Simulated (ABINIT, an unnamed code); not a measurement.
# A GW run on H6PbCNCl3 (Pm) in ABINIT, with inputs changed, part 2 of 2

What do changed inputs do to GW on H6PbCNCl3 (Pm)?

ABINIT 10.8.3; PBEsol and many-body steps on it, plane waves. Known limits of the many-body steps: not at the basis limit; no spin-orbit coupling; coarse k mesh.

So far. Step 2 (Screening, 2×2×2 mesh, 167 bands, screening to 114.3 eV): Local fields lower ε∞ by 13 %. On a Γ-centred mesh this coarse the value itself is usually too large, while a short band sum pulls it down. Step 3 (Base): The gap on the mesh goes from 2.46 eV to 4.08 eV, a correction of +1.62 eV.

## Step 5: Screening cutoff above the file's

Level of this step: G0W0 on PBEsol, plane waves, norm-conserving pseudopotentials (ABINIT).

Contents of run.abi:

```
acell 3*1.0 Angstrom
rprim 
  5.752832000000 0.000000000000 0.000000000000
  0.000000000000 5.764671000000 0.000000000000
  -0.002604000000 0.000000000000 5.855201000000
ntypat 5
znucl 1 82 6 7 17
natom 12
typat 1 1 1 1 1 1 2 3 4 5 5 5
xred 
  0.879476000000 0.500000000000 0.790423000000
  0.813252000000 0.344072000000 0.047387000000
  0.813252000000 0.655928000000 0.047387000000
  0.229661000000 0.354316000000 0.978538000000
  0.229661000000 0.645684000000 0.978538000000
  0.170957000000 0.500000000000 0.216412000000
  0.473988000000 0.000000000000 0.483874000000
  0.894268000000 0.500000000000 0.976848000000
  0.144932000000 0.500000000000 0.040731000000
  0.427891000000 0.000000000000 0.975558000000
  0.429192000000 0.500000000000 0.520036000000
  0.971826000000 0.000000000000 0.439660000000
pp_dirpath "pseudos"
pseudos "H.upf, Pb.upf, C.upf, N.upf, Cl.upf"
ecut 37
ngkpt 2 2 2
nshiftk 1
shiftk 0 0 0
kptopt 1
chksymbreak 0
istwfk *1
occopt 1
irdwfk 1
optdriver 4
nband 167
gwcalctyp 0
ecutsigx 37
symsigma 1
nkptgw 2
kptgw 
  0.5000000000 0.5000000000 0.5000000000
  0.0000000000 0.0000000000 0.0000000000
bdgw 
  28 31
  28 31
ecuteps 16.8
irdscr 1
ppmodel 1
indata_prefix "in"
outdata_prefix "out"
tmpdata_prefix "tmp"
gwmem 10
```

Started as:

```bash
$ OMP_NUM_THREADS=1 mpirun -n 4 abinit run.abi > log
```

Output:

```text
.Version 10.8.3 of ABINIT. v10.8.2 released Aug 2026.

 Symmetries : space group Pm (#  6); Bravais mP (primitive monocl.)
[... echo of the input left out ...]
== DATASET  1 ==================================================================
-   mpi_nproc: 4, omp_nthreads: 1 (-1 if OMP is not activated)

--- !DatasetInfo
iteration_state: {dtset: 1, }
dimensions: {natom: 12, nkpt: 8, mband: 167, nsppol: 1, nspinor: 1, nspden: 1, mpw: 14134, }
cutoff_energies: {ecut:  37.0, pawecutdg:  -1.0, }
electrons: {nelect:   5.80000000E+01, charge:   0.00000000E+00, occopt:   1.00000000E+00, tsmear:   1.00000000E-02, }

 SIGMA: Calculation of the GW corrections

 Based on a program developped by R.W. Godby, V. Olevano, G. Onida, and L. Reining.
 Incorporated in ABINIT by V. Olevano, G.-M. Rignanese, and M. Torrent.
.Using double precision arithmetic ; gwpc =  8

[... cell and pseudopotentials left out ...]
--------------------------------------------------------------------------------

 ==== K-mesh for the wavefunctions ====
 Number of points in the irreducible wedge :     8
[... list of points left out ...]
 Together with  2 symmetry operations and time-reversal symmetry
 yields     8 points in the full Brillouin Zone.

 ==== Q-mesh for screening function ====
 Number of points in the irreducible wedge :     8
[... list of points left out ...]
 Together with  2 symmetry operations and time-reversal symmetry
 yields     8 points in the full Brillouin Zone.

 vcoul_init : cutoff-mode = AUXILIARY_FUNCTION
 q-points for optical limit:   1
     1)      0.000010    0.000020    0.000030
 setmesh: FFT mesh size selected  =    60x   60x   64
          total number of points  =       230400

 Number of electrons calculated from density =   58.0000; Expected =   58.0000
[...]
number of omega for Sigma on real axis              0
 max omega for Sigma on real axis  [eV]           0.00
 zcut for avoiding poles [eV]                     0.10

 EPSILON^-1 parameters (SCR file):
 dimension of the eps^-1 matrix on file            523
 dimension of the eps^-1 matrix used               523
 number of plane-waves for wavefunctions         14083
 number of bands                                   167
 number of q-points in IBZ                           8
 number of frequencies                               2
 number of real frequencies                          1
 number of imag frequencies                          1

 matrix elements of self-energy operator (all in [eV])

 Perturbative Calculation

--- !SelfEnergy_ee
iteration_state: {dtset: 1, }
kpoint     : [   0.500,    0.500,    0.500, ]
spin       : 1
KS_gap     :    2.463
QP_gap     :    4.082
Delta_QP_KS:    1.619
data: !SigmaeeData |
     Band     E0 <VxcDFT>   SigX SigC(E0)      Z dSigC/dE  Sig(E)    E-E0       E
       28  -0.548 -13.932 -18.306   3.040   0.774  -0.292 -14.965  -1.033  -1.581
       29   0.627 -15.051 -17.601   1.889   0.793  -0.261 -15.575  -0.524   0.104
       30   3.091 -10.596  -6.392  -2.874   0.823  -0.215  -9.501   1.095   4.186
[...]
--- !SelfEnergy_ee
iteration_state: {dtset: 1, }
kpoint     : [   0.000,    0.000,    0.000, ]
spin       : 1
KS_gap     :    5.799
QP_gap     :    7.613
Delta_QP_KS:    1.814
data: !SigmaeeData |
     Band     E0 <VxcDFT>   SigX SigC(E0)      Z dSigC/dE  Sig(E)    E-E0       E
[...]
30   5.101  -7.648  -3.631  -3.098   0.843  -0.186  -6.873   0.776   5.877
       31   6.045 -11.497  -6.923  -3.154   0.807  -0.239 -10.351   1.146   7.190

== END DATASET(S) ==============================================================
================================================================================

 -outvars: echo values of variables after computation  --------
           etotal      0.0000000000E+00
            nband         167
             nkpt           8
          spgroup           6
 [... the other variables as echoed above ...]

 Calculation completed.
```

The run ended normally, though the input holds a fault or crude settings.

The fault put into this input: screening cutoff above the file's. It printed a gap of 4.08 eV, the value of the sound run: the program fell back on what its files hold, so an unchanged gap is no proof of convergence.

## Step 6: Side by side

```
          run   mesh  bands  screening cutoff (eV)  DFT gap (eV)  gap on the mesh (eV)  direct (eV)  ε∞ used
         base  2×2×2    167                  114.3         2.463                 4.082        4.082     4.87
scissors in G  2×2×2    167                  114.3         2.463                 4.188        4.188     4.87
```

## Step 7: Summary of results

```yaml
base: 4.082 eV
scissors_in_g: 4.188 eV
known_limits: not at the basis limit; no spin-orbit coupling; coarse k mesh
```

What this shows: Scissors in G: +0.106 eV against base (keys changed: mbpt_sciss). Bands and cutoff are finite, so the gap is not at the basis limit. The miss can reach some tenths of an eV and take either sign; the mesh is an error of its own. In the G0W0 runs levels were corrected at 2 k points alone, so a gap called «on the mesh» is the least over those, and an edge elsewhere would be missed. The 2×2×2 mesh is coarse for this cell, which bears on the long-range parts of exchange and screening. Where an edge is built on 6p states of lead, bismuth or thallium, scalar-relativistic gaps usually stand too wide, by a few tenths to over one eV. The many-body steps are scalar-relativistic: spin-orbit coupling is not in them.

[Paths, hosts, dates, memory and timing lines, banners, echoed tables and standing remarks are left out of the program output.]

[Logs are printed without paths, hosts, clocks, repeated set-up lines and the standing remarks that a program may print on its own settings, such as how far it seeks lower states.]

[Runs of the session that timed out or met a known fault of the program may be left out.]

[Hosts, paths, dates, database ids (printed as entryN), source tags and the programs' standing remarks are cut or masked in the printed files.]

[G0W0 gaps are taken among the corrected bands and points alone; a level outside them can change the order at an edge.]

[Where the unnamed code stands beside ABINIT at settings called matched, ABINIT's density can come from a denser mesh and the files from another edition; pairs whose starting gaps differed by over 0.03 eV were left out, so agreement reads better than it is.]
